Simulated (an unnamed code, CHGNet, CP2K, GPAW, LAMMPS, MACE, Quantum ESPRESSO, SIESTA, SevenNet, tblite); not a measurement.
**Glassy 55SiO2-25B2O3-10CaO-10K2O (mol %) (68 atoms): other programs against plane waves**

Aim: forces, pressure and gap of glassy 55SiO2-25B2O3-10CaO-10K2O (mol %) (68 atoms) at one geometry, from other programs and methods, against plane-wave PBE.

Results are calculated, not measured.

## 1. The structure

The cell holds 68 atoms (11 Si, 10 B, 2 Ca, 4 K and 41 O), with edges of 9.64, 9.64 and 9.64 Å. Recipe: 68 atoms (11 Si, 10 B, 2 Ca, 4 K, 41 O) placed at random at 2.27 g/cm³, melted at 3000 K for 20 ps at fixed volume with the Buckingham and Coulomb pair potential of Guillot and Sator (Geochim. Cosmochim. Acta 71, 1249 (2007)) with the boron terms of Wang et al. (J. Non-Cryst. Solids 498, 294 (2018)). Quenched from 3000 K to 300 K at 20 K/ps and fixed volume, held 10 ps at zero pressure, then minimised at fixed cell. The density is 2.43 g/cm³.

## 2. The reference input

Quantum ESPRESSO 7.5: Kohn-Sham DFT, PBE, SSSP efficiency 1.3.0 pseudopotentials, plane waves. Its input, pw.in:

```
&control
  calculation = 'scf'
  pseudo_dir = './pseudo'
  outdir = './tmp'
  disk_io = 'none'
  tprnfor = .true.
  tstress = .true.
/
&system
  ibrav = 0
  nat = 68
  ntyp = 5
  ecutwfc = 60
  ecutrho = 480
  nosym = .true.
  occupations = 'smearing'
  smearing = 'fd'
  degauss = 0.003675
/
&electrons
  conv_thr = 3.4e-07
  electron_maxstep = 100
  mixing_beta = 0.4
  mixing_mode = 'plain'
  diagonalization = 'david'
/
ATOMIC_SPECIES
Si 28.085 Si.upf
B 10.810 B.upf
Ca 40.078 Ca.upf
K 39.098 K.upf
O 15.999 O.upf
CELL_PARAMETERS angstrom
9.64176 0.00000 0.00000
0.00000 9.64176 0.00000
0.00000 0.00000 9.64176
ATOMIC_POSITIONS crystal
Si 0.54177 0.47983 0.48466
Si 0.72937 0.82080 0.66484
Si 0.14565 0.15053 0.77447
Si 0.08327 0.61277 0.66697
[... 62 atom lines left out ...]
O 0.94560 0.96642 0.19786
O 0.55837 0.26961 0.23541
K_POINTS gamma
```

```console
$ OMP_NUM_THREADS=1 mpirun -np 2 pw.x -in pw.in > output.txt
```

Elapsed: 3.1 min, on 2 MPI ranks of Arm Neoverse V1, shared host; peak memory 2.4 GiB.

It converged with an r.m.s. force component of 0.96 eV/Å and a pressure of -0.88 GPa.

Its highest filled and lowest empty levels lie 1.90 eV apart on its k-points.

## 3. What was run beside it

- CHGNet: machine-learned potential, published weights.
- CP2K 2026.2: Gaussian basis with GTH pseudopotentials and a plane-wave density; labels give functional, basis (MOLOPT sets; SR short-range, UZH the newer set with its own potentials), grid cutoff/relative cutoff and solver (OT: orbital transformation; TRS4, TC2, SIGN: linear-scaling purification with its sparsity filter), or its built-in tight binding.
- GPAW 26.7.0: PAW with atomic orbitals (LCAO), plane waves or a real-space grid of spacing h.
- MACE: machine-learned potential, published weights.
- SIESTA 5.4.2: numerical atomic orbitals, whose automatically made sets are far from complete, with PseudoDojo norm-conserving potentials that we converted to its format (checked against plane waves on the same files for H, C, O, Si, Ge and Ca alone); labels give functional, basis size, energy shift and mesh cutoff.
- SevenNet: machine-learned potential, published weights.
- tblite 0.8.0: extended tight binding, driven from Python.

All use the same cell and atoms, and the electronic-structure runs the same k-mesh.

## 4. All runs compared

Differences are against the reference: forces as r.m.s. over components, share as that over the reference's r.m.s. force, slope as the fitted ratio of a run's forces to the reference's.

```
                                                 run  Δ force, r.m.s. (meV/Å)  share (%)  slope  Δ pressure (GPa)  Δ gap (eV)  cores  CPU time  memory (GiB)
                                           reference                        -          -      -                 -           -      2   6.2 min           2.4
                             CHGNet r2SCAN potential                      445       46.3  0.582             -2.90           -      1         -             -
CP2K PBE, DZVP-MOLOPT-SR, 600/50 Ry, diagonalisation                      131       13.6  1.076             0.827     -0.0651      2         -             -
CP2K PBE, SZV-MOLOPT-SR, 600/50 Ry, OT DIIS (coarse)                      777       80.8  1.191              20.1       -1.27      2         -             -
                        GPAW LDA, LCAO dzp, h 0.18 Å                      178       18.5  1.025                 -      -0.369      1         -             -
                        GPAW PBE, LCAO dzp, h 0.18 Å                      273       28.3  1.101                 -      -0.182      1         -             -
           GPAW PBE, LCAO sz(dzp), h 0.18 Å (coarse)                      867       90.1  1.112                 -      -0.476      1         -             -
          GPAW PBE, LCAO szp(dzp), h 0.18 Å (coarse)                      476       49.4  1.241                 -      -0.256      1         -             -
                         MACE MP-0b2 small potential                      323       33.6  0.771             0.239           -      1         -             -
         SIESTA PBE, DZP, shift 0.01 Ry, mesh 500 Ry                      146       15.2  1.056              2.09      -0.277      2         -             -
SIESTA PBE, SZP, shift 0.01 Ry, mesh 500 Ry (coarse)                      436       45.3  1.173              7.87     -0.0976      2         -             -
                             SevenNet l3i5 potential                      166       17.2  0.916             0.130           -      1         -             -
                                     tblite GFN1-xTB                      529       55.0  0.733             0.673           -      1         -             -
```

Rows marked coarse were listed beforehand as settings not expected to be converged; some can still land near the reference.

Runs without a result: CP2K PBE0 with truncated exchange and ADMM, PBE0 potentials, DZVP-UZH, 600/50 Ry, OT DIIS (cut off at its time limit).

CPU time is summed over cores on shared hosts, so it is rough.

## 5. Findings

Forces lie from 14 % (CP2K PBE, DZVP-MOLOPT-SR, 600/50 Ry, diagonalisation) to 90 % (GPAW PBE, LCAO sz(dzp), h 0.18 Å, coarse) of the reference's r.m.s. force of 0.96 eV/Å away from it. The PBE runs in local orbitals, coarse settings apart, differ by 14 % (CP2K PBE, DZVP-MOLOPT-SR, 600/50 Ry, diagonalisation) to 28 % (GPAW PBE, LCAO dzp, h 0.18 Å); basis, grid and potentials can all enter. Tight binding differs by 55 % (tblite GFN1-xTB); it is another model, with fitted parameters of its own, and the xTB methods hold dispersion. Machine-learned potentials differ by 17 % (SevenNet l3i5 potential) to 46 % (CHGNet r2SCAN potential); they were trained on other programs' data, some at another functional. Among those trained on PBE data the slope goes as low as 0.77, which softening far from their training structures can give, though the reference's k-sampling is untested too.

Rows with another functional or a dispersion term differ by 19 % (GPAW LDA, LCAO dzp, h 0.18 Å), which mixes the change of model with differences of basis and potentials. Runs with settings chosen to be coarse differ by 45 % (SIESTA PBE, SZP, shift 0.01 Ry, mesh 500 Ry) to 90 % (GPAW PBE, LCAO sz(dzp), h 0.18 Å), their programs' other errors included. GPAW PBE, LCAO dzp, h 0.18 Å stiffens the forces by a factor of 1.10 while following their directions (correlation 0.972); the difference isn't even, but is largest on one element. Pressures at PBE, coarse settings apart, lie +0.83 to +2.09 GPa from the reference's. Gaps at PBE, coarse settings apart, lie -0.28 to -0.07 eV from the reference's.

Caveats: Periodic xTB results under one method name differ between programs and library versions. The reference's pressure holds the uncorrected Pulay stress of its 60 Ry basis, so small pressure differences may be the reference's own error. Machine-learned potentials mimic data converged in k, so the reference's own k-point error enters their differences. The quench rate of 20 K/ps is many orders above laboratory rates, so the cell is likely richer in defects and strain than a real sample. The network of bonds at the start is that of the classical potential that made the cell, and needn't be the one that DFT or experiment would give. The electronic-structure runs sample only Γ, in a cell whose shortest periodic width is 10 Å. Where levels are smeared, the DFT runs use Fermi–Dirac occupations at 580 K (0.05 eV), and energies are free energies. The reference's cutoffs and mesh weren't converged further here.

[Logs are printed without paths, hosts, clocks, repeated set-up lines and the standing remarks that a program may print on its own settings, such as how far it seeks lower states.]

[Hosts, paths, dates, database ids (printed as entryN), source tags and the programs' standing remarks are cut or masked in the printed files.]

[Cells were taken only where this reference lay near another plane-wave run.]
